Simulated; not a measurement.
## Preparing AlClO (Pmmn) as a host crystal

Aim: the runs on the perfect crystal AlClO (Pmmn) that a defect calculation needs first.

Main program and level: unnamed code; plane-wave PAW DFT, PBEsol; single point of the host's primitive cell on a dense mesh, in the first sound run; inputs show where later runs differ.

### 1. Set-up

Symmetry: Pmmn, No. 59, orthorhombic system. The conventional cell has a = 3.139 Å, b = 3.638 Å, c = 8.287 Å, α = 90.00°, β = 90.00°, γ = 90.00°. Al has 4 O at 1.87 to 1.98 Å and 2 Cl at 2.30 Å nearest. Nearest to Cl lie 2 Al at 2.30 Å. O has 4 Al at 1.87 to 1.98 Å nearest. Farther neighbours and most contacts between anions are not listed.

### 2. Primitive cell on a dense mesh

A dense mesh gives the host's converged energy, against which the supercell's sampling is tested.

File dense/input.yaml:

```yaml
crystal:
  lattice:
    - [3.1388512231, 0.0, 0.0]
    - [0.0, 3.6378670591, 0.0]
    - [0.0, 0.0, 8.2874769945]
  atoms:
    - { symbol: Al, position: [0.5, 0.0, 0.9007079656] }
    - { symbol: Al, position: [0.0, 0.5, 0.0992920344] }
    - { symbol: Cl, position: [0.0, 0.0, 0.6983615182] }
    - { symbol: Cl, position: [0.5, 0.5, 0.3016384818] }
    - { symbol: O, position: [0.5, 0.5, 0.9532312664] }
    - { symbol: O, position: [0.0, 0.0, 0.0467687336] }
basis:
  ecutwfc: 420
  xc_grid: 2
hamiltonian:
  xc: pbesol
kpoints:
  mp_grid: { grid: [9, 8, 4] }
scf:
  occupations: { method: fermi_dirac, width: 0.01 }
  max_iter: 80
```

Command:

```bash
$ dft run input.yaml --threads 4 --pin off --max-ram 7536MiB --backend cpu --events-out ev --progress --plain --runs-dir out
```

Numbers of over 12 decimals in the logs are rounded to 6 here.

Log:

```text
Engine: dft, x86_64-unknown-linux-gnu
Pseudopotentials: kind: paw
Pseudopotential: Al, paw, valence charge 3, recommended cutoff 420 eV (normal), Al.paw
Pseudopotential: Cl, paw, valence charge 7, recommended cutoff 420 eV (normal), Cl.paw
Pseudopotential: O, paw, valence charge 6, recommended cutoff 420 eV (normal), O.paw
Functional definition: PBEsol
  exchange = pbesol_x
  correlation = pbesol_c
Crystal: 6 atoms, lattice volume = 94.632 Å³
Basis set: ecut = 420 eV, 1805 PW (Γ), exchange–correlation on 48×50×120 points (8 copies of the dense FFT grid, shifted against one another)
Bands: 22, of which v1, the nominal top of the filled ones, is band 16 counted from 1 (15 counted from 0)
Symmetry: 8 space group operations
Space group: Pmmn (ITA 59), of the structure as read, at distance tolerance 4.6e-5 Å
k-points: 75 of 288
Non-local potential: Al, projectors of the file, l = 0: 2, l = 1: 2, l = 2: 1
Non-local potential: Cl, projectors of the file, l = 0: 2, l = 1: 2, l = 2: 2
Non-local potential: O, projectors of the file, l = 0: 2, l = 1: 2, l = 2: 1
PAW form: soft (Blöchl's): semilocal exchange-correlation on the pseudo side does not see the compensation charge
PAW frozen core: Al, regenerated for the run's functional, and the local potential with it (the file was generated under x = pbe(κ = 0.804, μ = 0.219515), c = pbe(β = 0.066725))
PAW frozen core: Cl, regenerated for the run's functional, and the local potential with it (the file was generated under x = pbe(κ = 0.804, μ = 0.219515), c = pbe(β = 0.066725))
PAW frozen core: O, regenerated for the run's functional, and the local potential with it (the file was generated under x = pbe(κ = 0.804, μ = 0.219515), c = pbe(β = 0.066725))
PAW one-centre angular grid: Al, 110 points (default); XC on 64 Gauss nodes
PAW one-centre angular grid: Cl, 110 points (default); XC on 64 Gauss nodes
PAW one-centre angular grid: O, 110 points (default); XC on 64 Gauss nodes
Initial density: superposition of atomic densities (neutral atoms: chi_scale 0, normalization atom), corrected by the library's trained network
Initial wavefunctions: pseudopotential atomic-orbital guess
Functional: x = pbesol(κ = 0.804, μ = 0.123457), c = pbesol(β = 0.046)
SCF iter   1: F=—  HF=-4301.719943 eV  |F-HF|=—  |Δ(HF+E_count)|=         —  Δρ=9.32e-3  dr2=7.02e-2  ethr=1.77e-3  ⟨swp⟩=7.5  Hψ=9983  notcnv=0
preconditioner: auto → Resta (q_TF=auto, 2.277 Å⁻¹)  ε∞=3.2  [insulator: Δε(μ)=5.620 eV  Ē_g=14.453 eV  σ=0.010 eV  W_gap=1.00  n_scr=18 (ndim 8)  ℏωp=21.6 eV  f_vac=0.109  D(μ)=0.00/eV (n_scr^D=0)  ε∞_Penn≈3.2]
SCF iter   2: F=—  HF=-4301.699980 eV  |F-HF|=—  |Δ(HF+E_count)|=   2.00e-2  Δρ=2.19e-3  dr2=4.06e-3  ethr=2.20e-4  ⟨swp⟩=2.1  Hψ=3640  notcnv=0  defer=124
SCF iter   3: F=—  HF=-4301.699458 eV  |F-HF|=—  |Δ(HF+E_count)|=   5.21e-4  Δρ=9.04e-4  dr2=5.71e-4  ethr=1.27e-5  ⟨swp⟩=2.7  Hψ=2739  notcnv=0  defer=49
automatic band count: iteration 3 solves 21 bands in place of 22: the levels show a gap, and the empty bands left out lie too high to hold charge; the band table lists the bands solved (type scf.n_extra_bands for more)
SCF iter   4: F=—  HF=-4301.699518 eV  |F-HF|=—  |Δ(HF+E_count)|=   5.97e-5  Δρ=2.88e-4  dr2=4.76e-5  ethr=1.78e-6  ⟨swp⟩=2.7  Hψ=2657  notcnv=0  defer=49
SCF iter   5: F=—  HF=-4301.699545 eV  |F-HF|=—  |Δ(HF+E_count)|=   2.70e-5  Δρ=3.41e-5  dr2=1.13e-6  ethr=1.49e-7  ⟨swp⟩=2.5  Hψ=2761  notcnv=0  defer=49
SCF iter   6: F=-4301.699547 eV  HF=-4301.699547 eV  |F-HF|=5.63e-8  |Δ(HF+E_count)|=   2.09e-6  Δρ=7.69e-6  dr2=9.32e-8  ethr=3.13e-10  ⟨swp⟩=3.0  Hψ=4117  notcnv=0
SCF 1 converged in 6 iterations: F = -4301.699547 eV  dr2 = 9.32e-8
  greatest PAW one-centre occupation: 0.907 electrons in one spin orbital (limit 2), on the Cl atom at site 3 (counted from 0), in its partial waves of l = 0
SCF converged after 6 iterations
Free energy (F): -4301.699547 eV
Harris-Foulkes:  -4301.699547 eV  (|F-HF|=5.63e-8)
Internal energy: -4301.699547 eV  (E = F + TS)
E sigma→0 (E₀):  -4301.699547 eV
Fermi energy:    5.913495 eV
--- Per-component energies (eV) ---
  E_band       = -86.879471
  E_kinetic    = 731.724629
  E_local      = -1992.559499  (includes V_loc(G=0)·N_el)
  E_nonlocal   = 172.546487
  E_hartree    = 784.589114
  E_xc         = -440.557666
  E_vxc        = -493.630333  (∫ρ·V_xc dr)
  E_paw        = -2498.516714  (= ΣΔE_a)
  E_vpaw       = -74.147891  (= ΣTr[D̂ρ^β])
  E_aug_tail   = 0.005165  (compensation charges beyond the density's cutoff)
  E_ewald      = -1059.196780
  E_core_change = 0.265718  (= ΣΔE_core)
  E_smearing   = -0.000000  (= −TS)
  E_closure    = -0.000000  (closes the sum)
  Σ components = -4301.699547   (vs F -4301.699547, Δ=0.00e0)
```

Wall time 0.97 s (4 threads of AMD EPYC 9R14 (Zen 4), shared host); peak memory 0.46 GiB.

### 3. Self-consistent run

This step: plane-wave PAW DFT, PBEsol; single point of the defect-free supercell, a test of its k-points.

System of this step: AlClO (Pmmn). The cell holds 144 atoms: 48 Al, 48 Cl and 48 O. Cell: a = 12.555 Å, b = 10.914 Å, c = 16.575 Å, α = 90.0°, β = 90.0°, γ = 90.0°.

File pristine.sampling/input.yaml:

```yaml
crystal:
  lattice:
    - [12.5554048925, 0.0, 0.0]
    - [0.0, 10.9136011772, 0.0]
    - [0.0, 0.0, 16.574953989]
  atoms:
    - { symbol: Al, position: [0.125, 0.0, 0.4503539828] }
    - { symbol: Al, position: [0.0, 0.1666666667, 0.0496460172] }
    - { symbol: Cl, position: [0.0, 0.0, 0.3491807591] }
    - { symbol: Cl, position: [0.125, 0.1666666667, 0.1508192409] }
    - { symbol: O, position: [0.125, 0.1666666667, 0.4766156332] }
    - { symbol: O, position: [0.0, 0.0, 0.0233843668] }
    - { symbol: Al, position: [0.125, 0.0, 0.9503539828] }
    - { symbol: Al, position: [0.0, 0.1666666667, 0.5496460172] }
    - { symbol: Cl, position: [0.0, 0.0, 0.8491807591] }
    - { symbol: Cl, position: [0.125, 0.1666666667, 0.6508192409] }
    - { symbol: O, position: [0.125, 0.1666666667, 0.9766156332] }
    - { symbol: O, position: [0.0, 0.0, 0.5233843668] }
    - { symbol: Al, position: [0.125, 0.3333333333, 0.4503539828] }
    - { symbol: Al, position: [0.0, 0.5, 0.0496460172] }
    - { symbol: Cl, position: [0.0, 0.3333333333, 0.3491807591] }
    - { symbol: Cl, position: [0.125, 0.5, 0.1508192409] }
    - { symbol: O, position: [0.125, 0.5, 0.4766156332] }
    - { symbol: O, position: [0.0, 0.3333333333, 0.0233843668] }
    - { symbol: Al, position: [0.125, 0.3333333333, 0.9503539828] }
    - { symbol: Al, position: [0.0, 0.5, 0.5496460172] }
    - { symbol: Cl, position: [0.0, 0.3333333333, 0.8491807591] }
    - { symbol: Cl, position: [0.125, 0.5, 0.6508192409] }
    - { symbol: O, position: [0.125, 0.5, 0.9766156332] }
    - { symbol: O, position: [0.0, 0.3333333333, 0.5233843668] }
    - { symbol: Al, position: [0.125, 0.6666666667, 0.4503539828] }
    - { symbol: Al, position: [0.0, 0.8333333333, 0.0496460172] }
    - { symbol: Cl, position: [0.0, 0.6666666667, 0.3491807591] }
    - { symbol: Cl, position: [0.125, 0.8333333333, 0.1508192409] }
    - { symbol: O, position: [0.125, 0.8333333333, 0.4766156332] }
    - { symbol: O, position: [0.0, 0.6666666667, 0.0233843668] }
[... 108 atom lines left out ...]
    - { symbol: Al, position: [0.875, 0.6666666667, 0.9503539828] }
    - { symbol: Al, position: [0.75, 0.8333333333, 0.5496460172] }
    - { symbol: Cl, position: [0.75, 0.6666666667, 0.8491807591] }
    - { symbol: Cl, position: [0.875, 0.8333333333, 0.6508192409] }
    - { symbol: O, position: [0.875, 0.8333333333, 0.9766156332] }
    - { symbol: O, position: [0.75, 0.6666666667, 0.5233843668] }
basis:
  ecutwfc: 420
  xc_grid: 2
hamiltonian:
  xc: pbesol
kpoints:
  mp_grid: { grid: [1, 1, 1] }
scf:
  occupations: { method: fermi_dirac, width: 0.01 }
  max_iter: 80
```

Log:

```text
[...]
Crystal: 144 atoms, lattice volume = 2271.178 Å³
Basis set: ecut = 420 eV, 44383 PW (Γ), exchange–correlation on 180×150×240 points (8 copies of the dense FFT grid, shifted against one another)
Bands: 528, of which v1, the nominal top of the filled ones, is band 384 counted from 1 (383 counted from 0)
Symmetry: 192 space group operations
[...]
k-points: 1
[...]
SCF iter   1: F=—  HF=-103240.549566 eV  |F-HF|=—  |Δ(HF+E_count)|=         —  Δρ=9.18e-3  dr2=1.63e0  ethr=1.77e-3  ⟨swp⟩=9.0  Hψ=2946  notcnv=0  defer=7
[...]
SCF iter   7: F=-103240.071403 eV  HF=-103240.071403 eV  |F-HF|=1.54e-7  |Δ(HF+E_count)|=   3.17e-6  Δρ=1.78e-6  dr2=8.11e-8  ethr=1.30e-10  ⟨swp⟩=3.0  Hψ=1037  notcnv=0
SCF 1 converged in 7 iterations: F = -103240.071403 eV  dr2 = 8.11e-8
[...]
SCF converged after 7 iterations
Free energy (F): -103240.071403 eV
[...]
Internal energy: -103240.071403 eV  (E = F + TS)
E sigma→0 (E₀):  -103240.071403 eV
Fermi energy:    5.912262 eV
[...]
```

It took 13 s on 4 threads; peak memory 3.1 GiB; 50 s of CPU time.

Numbers from this step:

* energy over dense mesh: 0.004984 eV/atom

[end of part 1 of 3]

[Logs are printed without paths, hosts, clocks, repeated set-up lines and the standing remarks that a program may print on its own settings, such as how far it seeks lower states.]

[Hosts, paths, dates, database ids (printed as entryN), source tags and the programs' standing remarks are cut or masked in the printed files.]

[Runs of the host that timed out are not shown.]

[For some hosts the program warned that the k-mesh of the response run may be too coarse for force constants and the static dielectric constant; such warnings are not always shown.]
